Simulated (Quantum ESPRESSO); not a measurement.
# MgS (Niningerite): functionals and potentials for phonons, part 2 of 4

Wanted: the same phonon run on MgS (Niningerite) at several levels.

Quantum ESPRESSO 7.5; DFT LDA, scalar-relativistic, plane waves, PseudoDojo norm-conserving pseudopotentials.

So far. Step 2 (A probe with smearing): A gap of 2.6 eV opens on this mesh, so the crystal is taken as an insulator; the start stands at -3.1 GPa. Step 4 (Ground state): The cell stands at -0.014 GPa, close enough for phonons.

### 5. Zone-centre response

At q = 0 one unit cell holds all displacements; symmetry groups them into irreducible representations that are solved one by one. The response to a field gives ε∞ and the Born charges, which polar modes need.

Input file ph.in:

```
phonons
&INPUTPH
  prefix = 'x'
  outdir = './tmp'
  fildyn = 'g.dyn'
  tr2_ph = 1.0d-18
  epsil  = .true.
/
0.000000000000 0.000000000000 0.000000000000
```

Run with:

```
> OMP_NUM_THREADS=1 mpirun -n 4 ph.x -nk 4 -in ph.in > ph.out
```

The log of the run:

```text
[banners, grids, parts of the stress and lines that vanish by symmetry left out]
[banner, memory and clock lines left out]
Program PHONON v.7.5

     ./tmp/x.save/

     IMPORTANT: XC functional enforced from input :
     Exchange-correlation= PW
                           (   1   4   0   0   0   0   0)
     Any further DFT definition will be discarded
     Please, verify this is what you really want

     G-vector sticks info

     Reading collected, re-writing distributed wavefunctions in ./tmp/

     Number and degeneracy of irreps per q-point
       N         xq(1)         xq(2)         xq(3)   N irreps
       1   0.000000000   0.000000000   0.000000000       2
        3   3

     Calculation of q =    0.0000000   0.0000000   0.0000000

     phonons

     bravais-lattice index     =            2
     lattice parameter (alat)  =       9.6976  a.u.
     unit-cell volume          =     228.0011 (a.u.)^3
     number of atoms/cell      =            2
     number of atomic types    =            2
     kinetic-energy cut-off    =      84.0000  Ry
     charge density cut-off    =     336.0000  Ry
     convergence threshold     =      1.0E-18
     beta                      =       0.7000
     number of iterations used =            4
     Exchange-correlation= PW
                           (   1   4   0   0   0   0   0)

     celldm(1)=    9.69763  celldm(2)=    0.00000  celldm(3)=    0.00000
     celldm(4)=    0.00000  celldm(5)=    0.00000  celldm(6)=    0.00000

     crystal axes: (cart. coord. in units of alat)
               a(1) = ( -0.5000  0.0000  0.5000 )
               a(2) = (  0.0000  0.5000  0.5000 )
               a(3) = ( -0.5000  0.5000  0.0000 )

     reciprocal axes: (cart. coord. in units 2 pi/alat)
               b(1) = ( -1.0000 -1.0000  1.0000 )
               b(2) = (  1.0000  1.0000  1.0000 )
               b(3) = ( -1.0000  1.0000 -1.0000 )

     Atoms inside the unit cell:

     Cartesian axes

     site n.  atom      mass           positions (alat units)
        1  Mg     24.3050   tau(    1) = (    0.00000    0.00000    0.00000  )
        2  S      32.0600   tau(    2) = (   -0.50000    0.50000    0.50000  )

     Computing dynamical matrix for
                    q = (   0.0000000   0.0000000   0.0000000 )

     49 Sym.Ops. (with q -> -q+G )

     G cutoff =  800.4068  (  23589 G-vectors)     FFT grid: ( 45, 45, 45)
     number of k points=    29
                       cart. coord. in units 2pi/alat
        k(    1) = (   0.0000000   0.0000000   0.0000000), wk =   0.0039062
        k(    2) = (  -0.1250000   0.1250000  -0.1250000), wk =   0.0312500
        k(    3) = (  -0.2500000   0.2500000  -0.2500000), wk =   0.0312500
        [... further k-points left out ...]

     PseudoPot. # 1 for Mg read from file:
     ./pseudo/Mg.upf
     Pseudo is Norm-conserving, Zval = 10.0
     Using radial grid of 1510 points,  4 beta functions with:
                l(1) =   0
                l(2) =   0
                l(3) =   1
                l(4) =   1

     PseudoPot. # 2 for S  read from file:
     ./pseudo/S.upf
     Pseudo is Norm-conserving + core correction, Zval =  6.0
     Using radial grid of 1132 points,  6 beta functions with:
                l(1) =   0
                l(2) =   0
                l(3) =   1
                l(4) =   1
                l(5) =   2
                l(6) =   2

     Mode symmetry, O_h (m-3m)  point group:

     Electric field:
     Dielectric constant
     Born effective charges as d Force / d E

     Atomic displacements:
     There are    2 irreducible representations

     Representation     1      3 modes -  To be done

     Representation     2      3 modes -  To be done

     Alpha used in Ewald sum =   2.8000

     Electric Fields Calculation

      iter #   1   av.it.:   6.6
      thresh= 1.000E-02 alpha_mix =  0.700 |ddv_scf|^2 =  8.922E-08

      iter #   2   av.it.:  12.4
      thresh= 2.987E-05 alpha_mix =  0.700 |ddv_scf|^2 =  1.085E-08

      iter #   3   av.it.:  12.2
      thresh= 1.041E-05 alpha_mix =  0.700 |ddv_scf|^2 =  3.797E-11

      iter #   4   av.it.:  12.4
      thresh= 6.162E-07 alpha_mix =  0.700 |ddv_scf|^2 =  2.867E-13

      iter #   5   av.it.:  12.3
      thresh= 5.355E-08 alpha_mix =  0.700 |ddv_scf|^2 =  7.267E-15

      iter #   6   av.it.:  12.6
      thresh= 8.525E-09 alpha_mix =  0.700 |ddv_scf|^2 =  1.014E-17

      iter #   7   av.it.:  13.2
      thresh= 3.184E-10 alpha_mix =  0.700 |ddv_scf|^2 =  1.381E-19

     End of electric fields calculation

          Dielectric constant in cartesian axis

          (       5.647347293       0.000000000       0.000000000 )
          (       0.000000000       5.647347293      -0.000000000 )
          (       0.000000000       0.000000000       5.647347293 )

          Effective charges (d Force / dE) in cartesian axis without acoustic sum rule applied (asr)

           atom    1  Mg    Mean Z*:        2.30179
      Ex  (        2.30179       -0.00000       -0.00000 )
      Ey  (       -0.00000        2.30179       -0.00000 )
      Ez  (        0.00000       -0.00000        2.30179 )
           atom    2  S     Mean Z*:       -2.31411
      Ex  (       -2.31411        0.00000       -0.00000 )
      Ey  (        0.00000       -2.31411        0.00000 )
      Ez  (       -0.00000        0.00000       -2.31411 )

          Effective charges Sum: Mean:       -0.01232
             -0.01232       -0.00000       -0.00000
              0.00000       -0.01232        0.00000
             -0.00000        0.00000       -0.01232

          Effective charges (d Force / dE) in cartesian axis with asr applied:
           atom    1  Mg    Mean Z*:        2.30795
      E*x (        2.30795       -0.00000       -0.00000 )
      E*y (       -0.00000        2.30795       -0.00000 )
      E*z (        0.00000       -0.00000        2.30795 )
           atom    2  S     Mean Z*:       -2.30795
      E*x (       -2.30795        0.00000        0.00000 )
      E*y (        0.00000       -2.30795        0.00000 )
      E*z (       -0.00000        0.00000       -2.30795 )

     Representation #   1 modes #   1   2   3

     Self-consistent Calculation

      iter #   1   av.it.:   6.6
      thresh= 1.000E-02 alpha_mix =  0.700 |ddv_scf|^2 =  1.189E-07

      iter #   2   av.it.:  12.7
      thresh= 3.449E-05 alpha_mix =  0.700 |ddv_scf|^2 =  1.275E-08

      iter #   3   av.it.:  12.5
      thresh= 1.129E-05 alpha_mix =  0.700 |ddv_scf|^2 =  1.364E-10

      iter #   4   av.it.:  12.4
      thresh= 1.168E-06 alpha_mix =  0.700 |ddv_scf|^2 =  2.718E-13

      iter #   5   av.it.:  12.9
      thresh= 5.213E-08 alpha_mix =  0.700 |ddv_scf|^2 =  6.632E-15

      iter #   6   av.it.:  12.9
      thresh= 8.143E-09 alpha_mix =  0.700 |ddv_scf|^2 =  1.410E-17

      iter #   7   av.it.:  13.3
      thresh= 3.755E-10 alpha_mix =  0.700 |ddv_scf|^2 =  2.018E-19

     End of self-consistent calculation

     Convergence has been achieved

     Representation #   2 modes #   4   5   6

     Self-consistent Calculation

      iter #   1   av.it.:   8.7
      thresh= 1.000E-02 alpha_mix =  0.700 |ddv_scf|^2 =  1.679E-06

      iter #   2   av.it.:  13.2
      thresh= 1.296E-04 alpha_mix =  0.700 |ddv_scf|^2 =  3.440E-08

      iter #   3   av.it.:  12.8
      thresh= 1.855E-05 alpha_mix =  0.700 |ddv_scf|^2 =  2.788E-09

      iter #   4   av.it.:  12.8
      thresh= 5.280E-06 alpha_mix =  0.700 |ddv_scf|^2 =  1.716E-11

      iter #   5   av.it.:  12.9
      thresh= 4.142E-07 alpha_mix =  0.700 |ddv_scf|^2 =  8.793E-14

      iter #   6   av.it.:  13.1
      thresh= 2.965E-08 alpha_mix =  0.700 |ddv_scf|^2 =  1.790E-16

      iter #   7   av.it.:  13.1
      thresh= 1.338E-09 alpha_mix =  0.700 |ddv_scf|^2 =  1.030E-17

      iter #   8   av.it.:  13.7
      thresh= 3.209E-10 alpha_mix =  0.700 |ddv_scf|^2 =  3.434E-21

     End of self-consistent calculation

     Convergence has been achieved

     Number of q in the star =    1
     List of q in the star:
          1   0.000000000   0.000000000   0.000000000

          Dielectric constant in cartesian axis

          (       5.647347293       0.000000000       0.000000000 )
          (       0.000000000       5.647347293      -0.000000000 )
          (       0.000000000       0.000000000       5.647347293 )

          Effective charges (d Force / dE) in cartesian axis without acoustic sum rule applied (asr)

           atom    1  Mg    Mean Z*:        2.30179
      Ex  (        2.30179       -0.00000       -0.00000 )
      Ey  (       -0.00000        2.30179       -0.00000 )
      Ez  (        0.00000       -0.00000        2.30179 )
           atom    2  S     Mean Z*:       -2.31411
      Ex  (       -2.31411        0.00000       -0.00000 )
      Ey  (        0.00000       -2.31411        0.00000 )
      Ez  (       -0.00000        0.00000       -2.31411 )

          Effective charges Sum: Mean:       -0.01232
             -0.01232       -0.00000       -0.00000
              0.00000       -0.01232        0.00000
             -0.00000        0.00000       -0.01232

          Effective charges (d Force / dE) in cartesian axis with asr applied:
           atom    1  Mg    Mean Z*:        2.30795
      E*x (        2.30795       -0.00000       -0.00000 )
      E*y (       -0.00000        2.30795       -0.00000 )
      E*z (        0.00000       -0.00000        2.30795 )
           atom    2  S     Mean Z*:       -2.30795
      E*x (       -2.30795        0.00000        0.00000 )
      E*y (        0.00000       -2.30795        0.00000 )
      E*z (       -0.00000        0.00000       -2.30795 )

     Diagonalizing the dynamical matrix

     q = (    0.000000000   0.000000000   0.000000000 )

 **************************************************************************
     freq (    1) =       0.081327 [THz] =       2.712772 [cm-1]
     freq (    2) =       0.081327 [THz] =       2.712772 [cm-1]
     freq (    3) =       0.081327 [THz] =       2.712772 [cm-1]
     freq (    4) =       7.538029 [THz] =     251.441587 [cm-1]
     freq (    5) =       7.538029 [THz] =     251.441587 [cm-1]
     freq (    6) =       7.538029 [THz] =     251.441587 [cm-1]
 **************************************************************************

     Mode symmetry, O_h (m-3m)  point group:

     freq (   1-   3) =          2.7  [cm-1]   --> T_1u G_15  G_4- I
     freq (   4-   6) =        251.4  [cm-1]   --> T_1u G_15  G_4- I
```

Run time: 74 s. Hardware: 4 MPI ranks of Intel Xeon 6975P-C (Granite Rapids), shared host.

Numbers from this step:

| Property | Result |
| --- | --- |
| miss of the charge sum rule | 0.01232 e |
| largest acoustic frequency at the zone centre before the sum rule | 2.71 cm⁻¹ |
| highest optical zone-centre mode (no LO-TO term) | 251.4 cm⁻¹ |
| lowest optical zone-centre mode | 251.4 cm⁻¹ |
| mean high-frequency dielectric constant | 5.647 |
| largest Born charge in size (third of the trace) | 2.314 e |

Born charge (rows field, columns displacement), before the sum rule (e), principal values of the symmetric part by kind of site:

```
atom  atoms with these values    low  middle   high   mean
 Mg1                        1   2.30    2.30   2.30   2.30
  S2                        1  -2.31   -2.31  -2.31  -2.31
```

In full for Mg1:

```
2.30 0.00 0.00
0.00 2.30 0.00
0.00 0.00 2.30
```

High-frequency dielectric tensor:

```
5.65 0.00 0.00
0.00 5.65 0.00
0.00 0.00 5.65
```

The acoustic modes at Γ come out as far as 2.7 cm⁻¹ from zero, where they should vanish, a small numerical error; the Born charges miss their sum rule by 0.012 e, which is good.

### 6. Modes with the sum rule

A rigid shift of the crystal must cost nothing, but grids and finite bases break this; the acoustic sum rule is imposed before the matrix is diagonalised again. With Born charges the intensities follow, and the static dielectric tensor.

Input file dynmat.in:

```
&INPUT
  fildyn = 'g.dyn'
  asr    = 'simple'
  fileig = 'dynmat.eig'
  lperm  = .true.
/
```

Run with:

```
> dynmat.x -in dynmat.in > dynmat.out
```

The log of the run:

```text
[banner, memory and clock lines left out]
Program DYNMAT v.7.5

     Reading Dynamical Matrix from file g.dyn
     ...Force constants read
     ...epsilon and Z* read
     A direction for q was not specified:TO-LO splitting will be absent

     Polarizability (A^3 units)
     multiply by 0.392293 for Clausius-Mossotti correction
        12.494979    0.000000    0.000000
         0.000000   12.494979    0.000000
         0.000000   -0.000000   12.494979

     IR activities are in (D/A)^2/amu units

# mode   [cm-1]    [THz]      IR
    1      0.00    0.0000    0.0000
    2      0.00    0.0000    0.0000
    3      0.00    0.0000    0.0000
    4    251.42    7.5374    8.8894
    5    251.42    7.5374    8.8894
    6    251.42    7.5374    8.8894

Electronic dielectric permittivity tensor (relative, adimensional)
         5.647347    0.000000    0.000000
         0.000000    5.647347    0.000000
         0.000000   -0.000000    5.647347

 ... with zone-center polar mode contributions
        14.524743    0.000000    0.000000
         0.000000   14.524743    0.000000
         0.000000    0.000000   14.524743
```

Run time: 0.67 s. Hardware: 1 thread.

Read from the output:

- mean static dielectric constant: 14.52

Unit eigenvectors of the mass-weighted matrix after the sum rule; no LO-TO term. Modes at Γ, with each element's share of the kinetic energy:

```
mode  frequency (cm⁻¹)  symmetry  Mg %  S %
   1               0.0  acoustic    43   57
   2               0.0  acoustic    43   57
   3               0.0  acoustic    43   57
   4             251.4       T1u    57   43
   5             251.4       T1u    57   43
   6             251.4       T1u    57   43
```

Displacements in mode 5 (251.4 cm⁻¹), the largest set to 1:
```
Mg1  0.00  0.00  1.00
S2   0.00  0.00 -0.76
```

Degenerate modes summed, no LO-TO term. Infrared lines, with heights relative to the strongest:

```
position (cm⁻¹)  lines merged  label  IR intensity, relative
            251             3    T1u                     100
```

Static dielectric tensor (ions relaxed, fixed cell):

```
14.52  0.00  0.00
 0.00 14.52  0.00
 0.00  0.00 14.52
```

The rule moves no optical mode by more than 0.1 cm⁻¹.

### 7. The LO-TO splitting (1 0 0)

A longitudinal polar mode sets up a macroscopic field that stiffens it; the term hangs on the direction from which q goes to zero.

Input file dynmat.in:

```
&INPUT
  fildyn = 'g.dyn'
  asr    = 'simple'
  fileig = 'dynmat.eig'
  q(1)   = 1.0
  q(2)   = 0.0
  q(3)   = 0.0
/
```

Run with:

```
> dynmat.x -in dynmat.in > dynmat.out
```

The log of the run:

```text
[banner, memory and clock lines left out]
Program DYNMAT v.7.5

     Reading Dynamical Matrix from file g.dyn
     ...Force constants read
     ...epsilon and Z* read

     Polarizability (A^3 units)
     multiply by 0.392293 for Clausius-Mossotti correction
        12.494979    0.000000    0.000000
         0.000000   12.494979    0.000000
         0.000000   -0.000000   12.494979

     IR activities are in (D/A)^2/amu units

# mode   [cm-1]    [THz]      IR
    1     -0.00   -0.0000    0.0000
    2      0.00    0.0000    0.0000
    3      0.00    0.0000    0.0000
    4    251.42    7.5374    8.8894
    5    251.42    7.5374    8.8894
    6    403.21   12.0879    8.8894
```

Wall time 0.63 s (1 thread).

Read from the output:

```yaml
highest_mode_moved_by_the_lo_to_term: 403.2 cm⁻¹
```

Zone-centre frequencies as printed; negative means imaginary. Modes:

```
mode  frequency (cm⁻¹)
   1                 0
   2                 0
   3                 0
   4             251.4
   5             251.4
   6             403.2
```

The field moves one mode, from 251 to 403 cm⁻¹; the others stay.

### 8. Relaxing the cell and atoms, PBEsol, PseudoDojo NC

Each level has its own equilibrium cell, and frequencies belong to that cell.

The potential files change with the level, under the same file names as before.

This step: DFT PBEsol, scalar-relativistic, plane waves, PseudoDojo norm-conserving pseudopotentials (Quantum ESPRESSO 7.5).

Input file relax.in:

```
&CONTROL
  calculation   = 'vc-relax'
  prefix        = 'x'
  outdir        = './tmp'
  pseudo_dir    = './pseudo'
  tprnfor       = .true.
  tstress       = .true.
  forc_conv_thr = 2.0d-05
  etot_conv_thr = 1.0d-07
  nstep         = 40
/
&SYSTEM
  ibrav       = 2
  celldm(1)   = 9.69763007
  nat         = 2
  ntyp        = 2
  ecutwfc     = 101
  occupations = 'fixed'
  nbnd        = 10
/
&ELECTRONS
  conv_thr         = 1.0d-11
  mixing_beta      = 0.7
  electron_maxstep = 100
/
&IONS
/
&CELL
  press_conv_thr = 0.2
/
ATOMIC_SPECIES
 Mg     24.3050  Mg.upf
 S      32.0600  S.upf
ATOMIC_POSITIONS crystal
 Mg     0.000000000   0.000000000   0.000000000
 S      0.500000000   0.500000000   0.500000000
K_POINTS automatic
 8 8 8 0 0 0
```

Run with:

```
> OMP_NUM_THREADS=1 mpirun -n 4 pw.x -nk 4 -in relax.in > relax.out
```

The log of the run:

```text
[banners, grids, parts of the stress and lines that vanish by symmetry left out]
[banner, memory and clock lines left out]
Program PWSCF v.7.5

[...]
kinetic-energy cutoff     =     101.0000  Ry
     charge density cutoff     =     404.0000  Ry
     scf convergence threshold =      1.0E-11
[...]
energy convergence thresh.=      1.0E-07
     force convergence thresh. =      2.0E-05
     press convergence thresh. =      2.0E-01
     Exchange-correlation= PBESOL
                           (   1   4  10   8   0   0   0)
[...]
48 Sym. Ops., with inversion, found
[...]
number of k points=    29
[...]
End of self-consistent calculation
[...]
highest occupied, lowest unoccupied level (ev):     6.8016    9.5869
!    total energy              =    -140.86213277 Ry
[...]
convergence has been achieved in  10 iterations
[...]
charge density cutoff     =     404.0000  Ry
     scf convergence threshold =      1.0E-13
[...]
press convergence thresh. =      2.0E-01
     Exchange-correlation= PBESOL
                           (   1   4  10   8   0   0   0)
[...]
48 Sym. Ops., with inversion, found
[...]
number of k points=    29
[...]
c_bands:  1 eigenvalues not converged
[...]
End of self-consistent calculation
[...]
highest occupied, lowest unoccupied level (ev):     6.4456    9.1714
!    total energy              =    -140.86271041 Ry
[...]
convergence has been achieved in  11 iterations
[...]
atom    1 type  1   force =     0.00000000   -0.00000000    0.00000000
     atom    2 type  2   force =    -0.00000000   -0.00000000    0.00000000
     Total force =     0.000000     Total SCF correction =     0.000000
[...]
total   stress  (Ry/bohr**3)                   (kbar)     P=        0.06
[...]
XML data file, charge density, pseudopotentials, collected wavefunctions
```

Wall time 22 s (4 MPI ranks); 86 s of CPU time.

Relaxation path:

```
step  energy less that of the first step (eV)  largest force (eV/Å)  pressure (GPa)  volume (Å³)
   1                                   0.0000                0.0000            2.50        33.79
   2                                  -0.0052                0.0000            1.40        34.22
   3                                  -0.0077                0.0000            0.27        34.70
   4                                  -0.0078                0.0000            0.01        34.81
   5                                  -0.0078                0.0000            0.00        34.81
   6                                  -0.0079                0.0000            0.01        34.81
```

```
conventional cell, symmetrised  before  after  change
                         a (Å)   5.132  5.183  +1.0 %
                         b (Å)   5.132  5.183  +1.0 %
                         c (Å)   5.132  5.183  +1.0 %
              volume (Å³/atom)   16.89  17.41  +3.0 %
```

Final coordinates:

```xyz
2
Lattice="-2.5917 0.0000 2.5917 0.0000 2.5917 2.5917 -2.5917 2.5917 0.0000" Properties=species:S:1:pos:R:3 pbc="T T T"
Mg    0.0000    0.0000    0.0000
S    -2.5917    2.5917    2.5917
```

Read from the output:

| Item | Value |
| --- | --- |
| volume per atom | 17.41 Å³ |
| pressure | 0.006000 GPa |
| gap on the k-mesh | 2.726 eV |

The volume changes by +3.0 % from the cell with which this run began.

[end of part 2 of 4]

[Host names and launcher messages were left out of these logs when they were recorded.]

[Logs are printed without paths, hosts, clocks, repeated set-up lines and the standing remarks that a program may print on its own settings, such as how far it seeks lower states.]

[Hosts, paths, dates, database ids (printed as entryN), source tags and the programs' standing remarks are cut or masked in the printed files.]
